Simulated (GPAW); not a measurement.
## InAs: plasmons and their dispersion

Wanted: the plasmon energy of InAs and how it moves with q. The cell comes from an older database entry, whose edges can differ from later determinations, mostly by under a per cent.

Calculated with GPAW 26.7.0; DFT, RPBE, plane-wave PAW (GPAW data sets), scalar-relativistic, RPA, finite momentum transfer.

Most raw output is cut from this account.

The database entry behind the starting cell differs from later determinations by our own check (about 0.4 % short), so it need not match the best structure at ambient conditions.

## Step 1: The structure

It takes space group F-43m (No. 216, cubic). The conventional cell has a = 6.036 Å, b = 6.036 Å, c = 6.036 Å, α = 90.00°, β = 90.00°, γ = 90.00°. Nearest to In lie 4 As at 2.61 Å. Nearest to As lie 4 In at 2.61 Å. Farther neighbours are not listed.

Coordinates:

```cif
data_structure
_symmetry_space_group_name_H-M 'F-43m'
_symmetry_Int_Tables_number 216
_cell_length_a 6.0360
_cell_length_b 6.0360
_cell_length_c 6.0360
_cell_angle_alpha 90.000
_cell_angle_beta 90.000
_cell_angle_gamma 90.000
_cell_volume 219.91
loop_
_atom_site_label
_atom_site_type_symbol
_atom_site_symmetry_multiplicity
_atom_site_Wyckoff_symbol
_atom_site_fract_x
_atom_site_fract_y
_atom_site_fract_z
_atom_site_occupancy
In1 In 4 a 0.00000 0.00000 0.00000 1
As1 As 4 c 0.25000 0.25000 0.25000 1
```

## Step 2: Ground state

The self-consistent density comes first; it also tells whether there is a gap, which decides the occupations and the need for a Drude term.

This step: DFT, RPBE, plane-wave PAW (GPAW data sets), scalar-relativistic, ground state (GPAW 26.7.0).

Contents of gs.py:

```python
from ase import Atoms
from ase.dft.bandgap import bandgap
from gpaw import GPAW, PW, FermiDirac

atoms = Atoms(['In', 'As'],
              cell=[[0.000000000000, 3.018000000000, 3.018000000000],
                    [3.018000000000, 0.000000000000, 3.018000000000],
                    [3.018000000000, 3.018000000000, 0.000000000000]],
              scaled_positions=[[0.000000000000, 0.000000000000, 0.000000000000],
                                [0.750000000000, 0.750000000000, 0.750000000000]],
              pbc=[True, True, True])
atoms.calc = GPAW(mode=PW(400), xc='RPBE', kpts={'size': (7, 7, 7), 'gamma': True},
                  occupations=FermiDirac(0.05), maxiter=150, txt='gs.txt')
print('energy (eV)', atoms.get_potential_energy())
print('Fermi level (eV)', atoms.calc.get_fermi_level())
print('valence electrons', atoms.calc.get_number_of_electrons())
print('gap (eV)', bandgap(atoms.calc, output=None)[0])
print('direct gap (eV)', bandgap(atoms.calc, direct=True, output=None)[0])
atoms.calc.write('gs.gpw')
```

On the command line:

```
OMP_NUM_THREADS=1 python gs.py
```

Wall time 4.4 s (1 thread of Intel Xeon Platinum 8375C at 2.90GHz (Ice Lake), shared host); peak memory 0.14 GiB.

Read-outs, printed or worked out from the files:

- energy: -7.041 eV
- Fermi energy: 5.069 eV
- electrons: 18

There are states at the Fermi level within the smearing, so the occupations stay smeared.

## Step 3: Bands for the response

At the fixed density, many empty bands are solved on the mesh of the response, since the spectrum sums over them.

This step: DFT, RPBE, plane-wave PAW (GPAW data sets), scalar-relativistic, bands at fixed density (GPAW 26.7.0).

Contents of nscf.py:

```python
from ase.dft.bandgap import bandgap
from gpaw import GPAW, FermiDirac

calc = GPAW('gs.gpw').fixed_density(kpts={'size': (16, 16, 16), 'gamma': True}, nbands=43, convergence={'bands': 37},
                                    occupations=FermiDirac(0.05), txt='nscf.txt')
print('gap (eV)', bandgap(calc, output=None)[0])
print('direct gap (eV)', bandgap(calc, direct=True, output=None)[0])
print('top band over the Fermi level (eV)', min(calc.get_eigenvalues(kpt=k)[36] for k in range(len(calc.get_ibz_k_points()))) - calc.get_fermi_level())
calc.write('full.gpw', mode='all')
```

On the command line:

```
OMP_NUM_THREADS=1 python nscf.py
```

The job ended after 76 s (1 thread; peak memory 0.27 GiB).

## Step 4: Loss at finite momentum

At finite momentum transfer the loss function −Im 1/ε shows plasmons and single-particle transitions.

This step: DFT, RPBE, plane-wave PAW (GPAW data sets), scalar-relativistic, RPA, finite momentum transfer (GPAW 26.7.0).

Contents of eels.py:

```python
import numpy as np
from gpaw.response.df import DielectricFunction

df = DielectricFunction('full.gpw', frequencies={'type': 'nonlinear', 'domega0': 0.03, 'omega2': 8},
                        ecut=80,
                        eta=0.15,
                        nbands=37,
                        txt='df.txt')
for i, q_c in enumerate([[0.0000000000, 0.0000000000, 0.0625000000], [0.0000000000, 0.0000000000, 0.1250000000], [0.0000000000, 0.0000000000, 0.1875000000], [0.0000000000, 0.0000000000, 0.3750000000], [0.0000000000, 0.0000000000, 0.5000000000]]):
    df.get_eels_spectrum(xc='RPA', q_c=np.array(q_c), filename=f'eels_{i}.csv')
```

On the command line:

```
OMP_NUM_THREADS=1 python eels.py
```

Wall time 2 min (1 thread); peak memory 0.4 GiB.

Numbers from this step:

| Item | Value |
| --- | --- |
| centre of weight of the strongest loss peak in the window | 13.88 eV |

The momentum lies along (0.58, 0.58, -0.58); shown as far as the bands summed reach, 30 eV. The loss function −Im 1/ε(q,E) by energy loss; read off at these points:

```tsv
energy loss (eV)	q = 0.11 Å⁻¹	q = 0.23 Å⁻¹	q = 0.34 Å⁻¹	q = 0.68 Å⁻¹	q = 0.90 Å⁻¹
0.0	0	0	0	0	0
1.0	0.0189	0.00682	0.00369	0.00403	0.00452
2.0	0.0296	0.0222	0.0125	0.00584	0.00555
3.0	0.0650	0.0544	0.0408	0.0148	0.0133
4.0	0.0571	0.0674	0.0778	0.0424	0.0324
5.0	0.106	0.0979	0.0928	0.0742	0.0706
6.0	0.125	0.117	0.129	0.114	0.0948
7.0	0.176	0.173	0.173	0.147	0.109
8.0	0.257	0.252	0.236	0.181	0.190
9.0	0.327	0.343	0.329	0.234	0.195
10.0	0.488	0.469	0.445	0.350	0.267
11.0	0.648	0.624	0.589	0.489	0.402
12.0	1.27	1.17	0.988	0.743	0.483
13.0	2.22	1.94	1.64	0.853	0.499
14.0	2.28	2.20	2.10	1.13	0.648
14.2	2.42	2.28	2.13	1.14	0.686
14.5	2.32	2.41	2.32	1.24	0.751
14.6	2.30	2.40	2.31	1.27	0.777
15.0	2.01	1.96	1.96	1.35	0.877
15.6	1.37	1.46	1.55	1.52	1.02
16.0	1.18	1.26	1.37	1.46	1.17
17.0	1.12	1.16	1.24	1.46	1.17
18.0	0.944	0.956	0.990	1.30	1.20
19.0	0.808	0.851	0.902	1.12	1.13
20.0	0.855	0.868	0.905	1.03	1.13
21.0	0.660	0.669	0.685	0.827	0.996
22.0	0.537	0.541	0.571	0.711	0.939
23.0	0.466	0.483	0.505	0.594	0.755
24.0	0.367	0.374	0.383	0.471	0.607
25.0	0.350	0.350	0.353	0.389	0.465
26.0	0.350	0.337	0.335	0.356	0.412
27.0	0.393	0.388	0.387	0.418	0.466
28.0	0.337	0.336	0.332	0.344	0.372
29.0	0.325	0.321	0.313	0.305	0.326
```

The loss function −Im 1/ε(q,E) (q = 0.11 Å⁻¹) has its highest peak at 14.2 eV.

## Step 5: Outcome

```json
{
  "centre of weight of the strongest loss peak in the window (loss at finite momentum, q = 0.11 per Å)": "13.9 eV"
}
```

**Reading.** At q = 0.11 Å⁻¹ the loss function has distinct maxima near 13.4 eV, 14.2 eV and 20.0 eV. Loss at finite momentum: the centre of weight of the main loss peak, taken over the points above half height, moves from 13.9 eV at q = 0.11 Å⁻¹ to 14.3 eV at 0.34 Å⁻¹. Heights and fine structure depend on the k-mesh and the broadening typed. The window ends at 30 eV, and stronger loss can lie above it. 

[Machine, clock and banner lines and Python warnings are left out of the logs.]

[Logs are printed without paths, hosts, clocks, repeated set-up lines and the standing remarks that a program may print on its own settings, such as how far it seeks lower states.]

[Hosts, paths, dates, database ids (printed as entryN), source tags and the programs' standing remarks are cut or masked in the printed files.]
